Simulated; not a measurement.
Records of electronic-structure calculations.

### HCl (Fmmm): the cell at rest

Symmetry: I4/mmm, No. 139, tetragonal system. Conventional cell: a = 5.328 Å, b = 5.328 Å, c = 3.067 Å, α = 90.00°, β = 90.00°, γ = 90.00°. Nearest to H lie 2 Cl at 1.53 Å. Nearest to Cl lie 2 H at 1.53 Å. Farther neighbours and most contacts between anions are not listed.

```yaml
method: DFT PBEsol, scalar-relativistic, plane waves, PAW
program: unnamed code
settings_of_one_run: cutoff 420 eV, 8×8×8 k-mesh, fixed occupations
cost: 4 runs, 16 s in all on 4 threads of Arm Neoverse V2, shared host (the runs of this entry)
notes: The database entry behind the starting cell is an old determination (1933). Molecules or layers are held here by dispersion, which a functional without a dispersion term lacks, so the volume and the soft modes are poorly fixed (LDA binds such crystals far too tightly, GGAs too loosely). The relaxed cell left the space group of the starting entry, even within 0.1 Å, so it may not be the phase that the entry, or a measurement on it, describes.
space_group_after_relaxation_within_0p01_a: I4/mmm
lattice_constant_a: 5.328 Å
lattice_constant_b: 5.328 Å
lattice_constant_c: 3.067 Å
volume_per_atom: 21.8 Å³
gap_on_the_k_mesh: 2.89 eV
```

The forces vanish by symmetry and the pressure is -0.001 GPa, within the tolerances set. The cell now holds 21.77 Å³/atom. Within 0.01 Å the structure now has space group I4/mmm, not the Fmmm of the start. The relaxation keeps the symmetry of its start, so it says nothing on stability against lower symmetry.

[Logs are printed without paths, hosts, clocks, repeated set-up lines and the standing remarks that a program may print on its own settings, such as how far it seeks lower states.]

[Hosts, paths, dates, database ids (printed as entryN), source tags and the programs' standing remarks are cut or masked in the printed files.]
